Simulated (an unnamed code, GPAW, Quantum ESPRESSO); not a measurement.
# Monolayer H-WS2: surface electronic structure, part 5 of 7

Aim: the bands that angle-resolved photoemission would see on monolayer H-WS2, and the vacuum level.

From the literature, measured:
- Spin–orbit splitting, valence band splitting at K: 0.42 eV (k-resolved PEEM (microARPES), EDC fits; transferred single layer on hBN flake, annealed in UHV). “Imaging microscopic electronic contrasts at the interface of single-layer WS2 with oxide and boron nitride substrates”, 2019, arxiv:1903.10400.
- Band energy, valence band maximum at K above the local valence band maximum at Gamma: 0.2 eV (k-resolved PEEM (microARPES), EDC fits; transferred single layer; same offset found on SiO2, TiO2 and hBN; one value quoted for all three substrates (hBN, SiO2, TiO2); bands strongly broadened on the oxides). “Imaging microscopic electronic contrasts at the interface of single-layer WS2 with oxide and boron nitride substrates”, 2019, arxiv:1903.10400.
- Spin–orbit splitting, valence band maximum at K, twist angle 43 deg: 430 meV (nano-ARPES; CVD monolayer flake 2 transferred onto epitaxial graphene; 70 K; Transferred flake on graphene, tensile strain inferred from DFT comparison; splitting varies with twist angle). “Strain and Spin-Orbit Coupling Engineering in Twisted WS2/Graphene Heterobilayer”, 2021, pmc:8625993.

unnamed code, Quantum ESPRESSO 7.5 and GPAW 26.7.0; DFT, PBEsol, plane-wave PAW, default files, scalar-relativistic (the session's first sound run).

So far, gap on the k-mesh (eV): step 2 (bands by layer, PBEsol) 1.99; step 3 (with spin–orbit coupling, PBEsol spin-orbit) 1.64; step 4 (the same cell in Quantum ESPRESSO) 1.99.

## (7) Quantum ESPRESSO: bands

Level of this step: DFT, PBEsol, plane waves, ultrasoft GBRV pseudopotentials, scalar-relativistic (Quantum ESPRESSO).

The bands are solved at chosen points on the fixed potential, and their plane-wave coefficients give each state's share by layer.

Contents of bands.in:

```
&control
  calculation = 'bands'
  prefix = 'pes'
  outdir = './tmp'
  pseudo_dir = './pp'
  verbosity = 'high'
/
&system
  ibrav = 0
  nat = 3
  ntyp = 2
  ecutwfc = 40.0
  ecutrho = 200.0
  occupations = 'smearing'
  nbnd = 21
  smearing = 'fd'
  degauss = 0.00147
/
&electrons
  conv_thr = 3e-09
  mixing_beta = 0.3
  electron_maxstep = 120
  mixing_mode = 'local-TF'
  diago_full_acc = .true.
/
ATOMIC_SPECIES
S 32.0600 s_pbesol_v1.4.uspp.F.UPF
W 183.8400 w_pbesol_v1.2.uspp.F.UPF
CELL_PARAMETERS angstrom
 3.124153413 0.000000000 0.000000000
 -1.562076706 2.705596221 -0.000000000
 0.000000000 -0.000000000 18.130357000
ATOMIC_POSITIONS crystal
S -0.000000000 -0.000000000 0.586399197
W 0.666666667 0.333333333 0.499632805
S -0.000000000 -0.000000000 0.412931164
K_POINTS crystal
48
 0.33333333 0.33333333 0.00000000 1
 0.31666667 0.31666667 0.00000000 1
 0.30000000 0.30000000 0.00000000 1
 0.28333333 0.28333333 0.00000000 1
 0.26666667 0.26666667 0.00000000 1
 0.25000000 0.25000000 0.00000000 1
 ! [... 40 more points ...]
 0.36666667 0.26666667 0.00000000 1
 0.35000000 0.30000000 0.00000000 1
```

On the command line:

```
OMP_NUM_THREADS=1 mpirun -n 8 pw.x -nk 8 -in bands.in > bands.out
```

The log of the run:

```text
[banner, memory and clock lines left out]
Program PWSCF v.7.5 starts

          URL

     Atomic positions and unit cell read from directory:
     ./tmp/pes.save/

     Message from routine setup:
     using ibrav=0 with symmetry is DISCOURAGED, use correct ibrav instead

     G-vector sticks info

     bravais-lattice index     =            0
     lattice parameter (alat)  =       5.9038  a.u.
     unit-cell volume          =    1034.1851 (a.u.)^3
     number of atoms/cell      =            3
     number of atomic types    =            2
     number of electrons       =        26.00
     number of Kohn-Sham states=           21
     kinetic-energy cutoff     =      40.0000  Ry
     charge density cutoff     =     200.0000  Ry
     Exchange-correlation= SLA  PW   PSX  PSC
                           (   1   4  10   8   0   0   0)

     celldm(1)=   5.903794  celldm(2)=   0.000000  celldm(3)=   0.000000
     celldm(4)=   0.000000  celldm(5)=   0.000000  celldm(6)=   0.000000

     crystal axes: (cart. coord. in units of alat)
               a(1) = (   1.000000   0.000000   0.000000 )
               a(2) = (  -0.500000   0.866025  -0.000000 )
               a(3) = (   0.000000  -0.000000   5.803286 )

     reciprocal axes: (cart. coord. in units 2 pi/alat)
               b(1) = (  1.000000  0.577350  0.000000 )
               b(2) = ( -0.000000  1.154701  0.000000 )
               b(3) = ( -0.000000  0.000000  0.172316 )

     PseudoPot. # 1 for S  read from file:
     ./pp/s_pbesol_v1.4.uspp.F.UPF
     Pseudo is Ultrasoft + core correction, Zval =  6.0
     Generated by new atomic code, or converted to UPF format
     Using radial grid of  907 points,  6 beta functions with:
                l(1) =   0
                l(2) =   0
                l(3) =   1
                l(4) =   1
                l(5) =   2
                l(6) =   2
     Q(r) pseudized with  8 coefficients,  rinner =    1.300   1.300   1.300
                                                       1.300   1.300

     PseudoPot. # 2 for W  read from file:
     ./pp/w_pbesol_v1.2.uspp.F.UPF
     Pseudo is Ultrasoft + core correction, Zval = 14.0
     Generated by new atomic code, or converted to UPF format
     Using radial grid of  923 points,  8 beta functions with:
                l(1) =   0
                l(2) =   0
                l(3) =   0
                l(4) =   1
                l(5) =   1
                l(6) =   2
                l(7) =   2
                l(8) =   3
     Q(r) pseudized with  6 coefficients,  rinner =    1.350   1.350   1.350
                                                       1.350   1.350   1.350
                                                       1.350

     atomic species   valence    mass     pseudopotential
     S                 6.00    32.06000     S ( 1.00)
     W                14.00   183.84000     W ( 1.00)

      6 Sym. Ops. (no inversion) found

                                    s                        frac. trans.

      isym =  1     identity

 cryst.   s( 1) = (     1          0          0      )
                  (     0          1          0      )
                  (     0          0          1      )

 cart.    s( 1) = (  1.0000000 -0.0000000  0.0000000 )
                  (  0.0000000  1.0000000  0.0000000 )
                  (  0.0000000  0.0000000  1.0000000 )

      isym =  2     120 deg rotation - cryst. axis [0,0,1]

 cryst.   s( 2) = (     0          1          0      )
                  (    -1         -1          0      )
                  (     0          0          1      )

 cart.    s( 2) = ( -0.5000000 -0.8660254  0.0000000 )
                  (  0.8660254 -0.5000000  0.0000000 )
                  (  0.0000000  0.0000000  1.0000000 )

      isym =  3     120 deg rotation - cryst. axis [0,0,-1]

 cryst.   s( 3) = (    -1         -1          0      )
                  (     1          0          0      )
                  (     0          0          1      )

 cart.    s( 3) = ( -0.5000000  0.8660254  0.0000000 )
                  ( -0.8660254 -0.5000000  0.0000000 )
                  (  0.0000000  0.0000000  1.0000000 )

      isym =  4     inv. 180 deg rotation - cart. axis [1,0,0]

 cryst.   s( 4) = (    -1          0          0      )
                  (     1          1          0      )
                  (     0          0          1      )

 cart.    s( 4) = ( -1.0000000  0.0000000  0.0000000 )
                  (  0.0000000  1.0000000  0.0000000 )
                  (  0.0000000  0.0000000  1.0000000 )

      isym =  5     inv. 180 deg rotation - cryst. axis [0,1,0]

 cryst.   s( 5) = (     1          1          0      )
                  (     0         -1          0      )
                  (     0          0          1      )

 cart.    s( 5) = (  0.5000000  0.8660254  0.0000000 )
                  (  0.8660254 -0.5000000  0.0000000 )
                  (  0.0000000  0.0000000  1.0000000 )

      isym =  6     inv. 180 deg rotation - cryst. axis [1,1,0]

 cryst.   s( 6) = (     0         -1          0      )
                  (    -1          0          0      )
                  (     0          0          1      )

 cart.    s( 6) = (  0.5000000 -0.8660254  0.0000000 )
                  ( -0.8660254 -0.5000000  0.0000000 )
                  (  0.0000000  0.0000000  1.0000000 )

   Cartesian axes

     site n.     atom                  positions (alat units)
         1        S      tau(   1) = (   0.0000000  -0.0000000   3.4030425  )
         2        W      tau(   2) = (   0.5000000   0.2886751   2.8995123  )
         3        S      tau(   3) = (   0.0000000  -0.0000000   2.3963578  )

   Crystallographic axes

     site n.     atom                  positions (cryst. coord.)
         1        S      tau(   1) = (  0.0000000  0.0000000  0.5863992  )
         2        W      tau(   2) = (  0.6666667  0.3333333  0.4996328  )
         3        S      tau(   3) = (  0.0000000  0.0000000  0.4129312  )

     number of k points=    48  Fermi-Dirac smearing, width (Ry)=  0.0015
                       cart. coord. in units 2pi/alat
        k(    1) = (   0.3333333   0.5773503   0.0000000), wk =   0.0416667
        k(    2) = (   0.3166667   0.5484828   0.0000000), wk =   0.0416667
        k(    3) = (   0.3000000   0.5196152   0.0000000), wk =   0.0416667
        k(    4) = (   0.2833333   0.4907477   0.0000000), wk =   0.0416667
        k(    5) = (   0.2666667   0.4618802   0.0000000), wk =   0.0416667
        k(    6) = (   0.2500000   0.4330127   0.0000000), wk =   0.0416667
        k(    7) = (   0.2333333   0.4041452   0.0000000), wk =   0.0416667
        k(    8) = (   0.2166667   0.3752777   0.0000000), wk =   0.0416667
        k(    9) = (   0.2000000   0.3464102   0.0000000), wk =   0.0416667
        k(   10) = (   0.1833333   0.3175426   0.0000000), wk =   0.0416667
        k(   11) = (   0.1666667   0.2886751   0.0000000), wk =   0.0416667
        k(   12) = (   0.1500000   0.2598076   0.0000000), wk =   0.0416667
        k(   13) = (   0.1333333   0.2309401   0.0000000), wk =   0.0416667
        k(   14) = (   0.1166667   0.2020726   0.0000000), wk =   0.0416667
        k(   15) = (   0.1000000   0.1732051   0.0000000), wk =   0.0416667
        k(   16) = (   0.0833333   0.1443376   0.0000000), wk =   0.0416667
[...]
cryst. coord.
[...]
k(   41) = (   0.4666667   0.0666667   0.0000000), wk =   0.0416667
        k(   42) = (   0.4500000   0.1000000   0.0000000), wk =   0.0416667
        k(   43) = (   0.4333333   0.1333333   0.0000000), wk =   0.0416667
        k(   44) = (   0.4166667   0.1666667   0.0000000), wk =   0.0416667
        k(   45) = (   0.4000000   0.2000000   0.0000000), wk =   0.0416667
        k(   46) = (   0.3833333   0.2333333   0.0000000), wk =   0.0416667
        k(   47) = (   0.3666667   0.2666667   0.0000000), wk =   0.0416667
        k(   48) = (   0.3500000   0.3000000   0.0000000), wk =   0.0416667

     Dense  grid:    49373 G-vectors     FFT dimensions: (  27,  27, 160)

     Smooth grid:    35279 G-vectors     FFT dimensions: (  24,  24, 144)

     The potential is recalculated from file :
     ./tmp/pes.save/charge-density

     negative rho (up, down):  6.755E-02 0.000E+00
     Starting wfcs are   21 randomized atomic wfcs

     Band Structure Calculation
     Davidson diagonalization with overlap

     Computing kpt #:     1  of     6 on this pool

     Computing kpt #:     2  of     6 on this pool

     Computing kpt #:     3  of     6 on this pool

     Computing kpt #:     4  of     6 on this pool

     Computing kpt #:     5  of     6 on this pool

     Computing kpt #:     6  of     6 on this pool

     ethr =  1.15E-11,  avg # of iterations = 59.6

     End of band structure calculation

          k = 0.3333 0.5774 0.0000 (  4452 PWs)   bands (ev):

   -73.7815 -38.1813 -38.1416 -38.0134 -12.1785 -12.1513  -5.9097  -5.4413
    -4.5620  -3.8231  -3.2689  -2.3658   0.0988   2.1328   3.3502   4.2984
     5.9788   6.7030   7.3049   9.4056  10.6748

          k = 0.3167 0.5485 0.0000 (  4444 PWs)   bands (ev):

   -73.7816 -38.1886 -38.1319 -38.0137 -12.1925 -12.1578  -5.8886  -5.4995
    -4.4896  -3.8097  -3.2901  -2.3393   0.0568   2.1867   3.3661   4.2607
     5.9412   6.6683   7.3924   9.3814  10.5236

          k = 0.3000 0.5196 0.0000 (  4442 PWs)   bands (ev):

   -73.7819 -38.2000 -38.1134 -38.0148 -12.2374 -12.1777  -5.8234  -5.6148
    -4.3288  -3.7728  -3.3485  -2.2623  -0.0576   2.3249   3.4054   4.1470
     5.8439   6.6562   7.5691   9.2891  10.1495

          k = 0.2833 0.4907 0.0000 (  4436 PWs)   bands (ev):

   -73.7824 -38.2082 -38.0926 -38.0167 -12.3162 -12.2113  -5.7190  -5.7125
    -4.1690  -3.6944  -3.4277  -2.1482  -0.2115   2.4873   3.4543   3.9805
     5.7119   6.7190   7.7759   9.1214   9.7088

          k = 0.2667 0.4619 0.0000 (  4432 PWs)   bands (ev):

   -73.7832 -38.2115 -38.0714 -38.0195 -12.4294 -12.2578  -5.7823  -5.5574
    -4.0832  -3.5389  -3.5097  -2.0125  -0.3710   2.5988   3.4972   3.8077
     5.5691   6.8499   7.9953   8.8929   9.2856

          k = 0.2500 0.4330 0.0000 (  4440 PWs)   bands (ev):

   -73.7842 -38.2093 -38.0504 -38.0232 -12.5747 -12.3155  -5.7959  -5.3601
    -4.0833  -3.5808  -3.3150  -1.8676  -0.5125   2.6004   3.5186   3.6695
     5.4338   7.0340   8.1718   8.6205   8.9475

          k = 0.2333 0.4041 0.0000 (  4430 PWs)   bands (ev):

   -73.7855 -38.2010 -38.0296 -38.0275 -12.7476 -12.3825  -5.7602  -5.1250
    -4.1438  -3.6311  -3.0606  -1.7226  -0.6242   2.4959   3.5071   3.5616
     5.3151   7.2578   8.1135   8.3174   8.7896

          k = 0.2167 0.3753 0.0000 (  4418 PWs)   bands (ev):

   -73.7870 -38.1869 -38.0326 -38.0097 -12.9419 -12.4565  -5.6814  -4.8582
    -4.2467  -3.6528  -2.7995  -1.5848  -0.7052   2.3449   3.4476   3.4592
     5.2103   7.4843   7.8524   7.9970   8.5951

          k = 0.2000 0.3464 0.0000 (  4426 PWs)   bands (ev):

[...]
5.1064   7.4105   7.6730   7.8484   8.3079

          k = 0.1833 0.3175 0.0000 (  4424 PWs)   bands (ev):

[...]
4.9876   7.0925   7.3556   7.9907   8.0932

          k = 0.1667 0.2887 0.0000 (  4420 PWs)   bands (ev):

[...]
4.8419   6.7732   7.0519   7.7128   8.2873

          k = 0.1500 0.2598 0.0000 (  4408 PWs)   bands (ev):

[...]
4.6654   6.4740   6.7661   7.4407   8.4240

          k = 0.1333 0.2309 0.0000 (  4404 PWs)   bands (ev):

[...]
4.4615   6.2003   6.5018   7.1870   8.4243

          k = 0.1167 0.2021 0.0000 (  4388 PWs)   bands (ev):

[...]
4.2384   5.9544   6.2621   6.9523   8.1911

          k = 0.1000 0.1732 0.0000 (  4392 PWs)   bands (ev):

[...]
4.0072   5.7374   6.0497   6.7345   7.7830

          k = 0.0833 0.1443 0.0000 (  4378 PWs)   bands (ev):

[...]
3.7804   5.5494   5.8670   6.5267   7.3374

[...]
k = 0.4667 0.3464 0.0000 (  4436 PWs)   bands (ev):

[...]
4.7051   5.4069   8.0485   8.2094   9.3111

          k = 0.4500 0.3753 0.0000 (  4450 PWs)   bands (ev):

[...]
4.5326   5.5201   8.4421   8.4542   9.3290

          k = 0.4333 0.4041 0.0000 (  4454 PWs)   bands (ev):

[...]
4.7775   5.6694   8.7011   8.9260   9.3480

          k = 0.4167 0.4330 0.0000 (  4452 PWs)   bands (ev):

[...]
5.0553   5.8474   8.7644   9.3494   9.4212

          k = 0.4000 0.4619 0.0000 (  4464 PWs)   bands (ev):

   -73.7825 -38.2375 -38.0606 -38.0173 -12.3220 -12.2261  -6.0301  -5.6586
    -4.2951  -3.4175  -3.1123  -2.1731  -0.2455   2.6848   3.7086   3.9866
     5.3388   6.0459   8.4659   9.3652   9.6633

          k = 0.3833 0.4907 0.0000 (  4446 PWs)   bands (ev):

   -73.7821 -38.2219 -38.0855 -38.0157 -12.2686 -12.1975  -5.8464  -5.7554
    -4.2981  -3.4555  -3.3789  -2.2277  -0.1408   2.4995   3.5451   4.0917
     5.5990   6.2548   8.0789   9.3698   9.9853

          k = 0.3667 0.5196 0.0000 (  4452 PWs)   bands (ev):

   -73.7818 -38.2056 -38.1099 -38.0145 -12.2228 -12.1735  -5.8360  -5.6619
    -4.3664  -3.6943  -3.3306  -2.2897  -0.0310   2.3211   3.4326   4.1905
     5.8060   6.4600   7.7104   9.3781  10.2966

          k = 0.3500 0.5485 0.0000 (  4462 PWs)   bands (ev):

   -73.7816 -38.1899 -38.1313 -38.0137 -12.1906 -12.1572  -5.8902  -5.5068
    -4.4925  -3.8004  -3.2874  -2.3432   0.0607   2.1853   3.3694   4.2671
     5.9360   6.6321   7.4209   9.3940  10.5555

     XML data file, pseudopotentials, collected wavefunctions

```

A(k,E), total over k along the path and E. Zero: valence-band maximum.

Values in eV⁻¹, 12 rows by 16 columns, each cell a mean:
```
0.18 0.46 0.92 0.85 0.26 0.98 1.73 1.37 0.47 0.27 0.84 1.03 1.74 1.37 0.79 0.19
1.03 1.14 0.51 0.28 0.94 0.58 0.35 0.36 0.89 0.98 1.03 1.08 1.49 1.88 1.67 1.05
0.94 1.26 1.60 1.83 1.96 3.12 3.55 3.51 2.41 1.80 1.63 1.82 1.44 1.15 0.94 0.92
0.92 0.58 0.89 1.01 0.98 0.33 0.16 0.19 0.70 1.01 0.51 0.12 0.08 0.08 0.38 0.92
0.09 0.06 0.06 0.09 0.08 0.08 0.08 0.08 0.08 0.07 0.06 0.05 0.04 0.04 0.06 0.09
0.91 0.44 0.10 0.10 0.28 0.80 0.89 0.87 0.52 0.11 0.07 0.07 0.09 0.19 0.66 0.90
0.11 0.60 1.03 1.52 1.57 0.98 0.64 0.75 1.04 1.06 1.07 1.64 1.72 0.92 0.37 0.10
0.42 0.90 0.97 1.14 1.06 1.41 2.16 1.71 1.75 1.96 1.83 1.18 1.00 1.54 0.79 0.40
0.99 0.43 0.98 0.64 1.53 2.28 2.20 2.44 1.52 0.95 0.98 0.72 0.50 0.56 1.04 1.03
1.70 2.39 1.43 1.53 1.31 0.54 0.12 0.23 1.15 1.19 0.38 0.59 0.82 0.98 1.42 1.65
0.99 0.43 1.49 1.22 0.33 0.06 0.03 0.04 0.10 0.84 1.70 1.60 1.16 1.00 0.81 1.02
1.80 1.76 1.03 0.90 0.90 0.34 0.02 0.11 0.73 0.92 0.93 0.46 0.71 0.88 1.58 1.79
```
Columns: k along the path (Å⁻¹) from 0 to 3.17; rows upwards: E (eV) from -6.21 to 5.35.

Peaks of A(k,E) at the labelled points: for each region the eleven nearest the zero at most, each over 6 % of that point's highest, and the highest may be left out; weight and spread sum the levels within three half widths or 0.3 eV, so near peaks share levels. Peaks of the spectral function, the first 40 of 83 rows:

```tsv
point	weight on	E (eV)	A (1/eV)	weight near the peak	rms spread of levels (eV)
K	total	-6.01	3.357	1	0
K	total	-5.55	3.373	1	0
K	total	-4.67	3.313	1	0
K	total	-3.93	3.368	1	0
K	total	-3.37	3.358	1	0
K	total	-2.47	3.256	1	0
K	total	-0.01	3.193	1	0
K	total	2.03	3.228	1	0
K	total	3.25	3.255	1	0
K	total	4.19	3.234	1	0
K	top	-6.01	0.791	0.233	0
K	top	-5.55	0.974	0.292	0
K	top	-4.67	0.884	0.266	0
K	top	-3.93	0.9	0.264	0
K	top	-3.37	1.264	0.382	0
K	top	-2.47	0.975	0.299	0
K	top	-0.01	0.367	0.114	0
K	top	2.03	0.125	0.036	0
K	top	3.25	0.869	0.27	0
K	top	4.19	0.454	0.139	0
K	middle	-6.01	0.573	0.173	0
K	middle	-5.55	0.36	0.101	0
K	middle	-4.67	0.678	0.205	0
K	middle	-3.93	1.082	0.333	0
K	middle	-3.37	0.188	0.044	0
K	middle	-2.47	0.553	0.169	0
K	middle	-0.01	2.055	0.646	0
K	middle	2.03	2.029	0.632	0
K	middle	3.25	0.989	0.299	0
K	middle	4.19	1.815	0.566	0
Γ	total	-2.83	6.508	2	0
Γ	total	-2.27	3.508	1	0
Γ	total	-1.53	6.463	2	0
Γ	total	-0.21	3.237	1	0
Γ	total	3.05	8.317	4	0.08
Γ	total	3.19	8.298	4	0.08
Γ	total	4.95	3.531	1	0
Γ	total	5.35	4.149	2	0.096
Γ	top	-2.83	0.755	0.225	0
Γ	top	-2.27	1.025	0.307	0
```

Levels are drawn here with a half width of 0.1 eV, so heights of A(k,E) don't compare between steps with other widths.

(Continued in part 6 of 7.)

[Logs are printed without paths, hosts, clocks, repeated set-up lines and the standing remarks that a program may print on its own settings, such as how far it seeks lower states.]

[Hosts, paths, dates, database ids (printed as entryN), source tags and the programs' standing remarks are cut or masked in the printed files.]

[Maps of the electrostatic potential energy from the unnamed code leave out the sawtooth potential of an applied field or a dipole correction, so their vacuum need not be flat; work functions include it.]
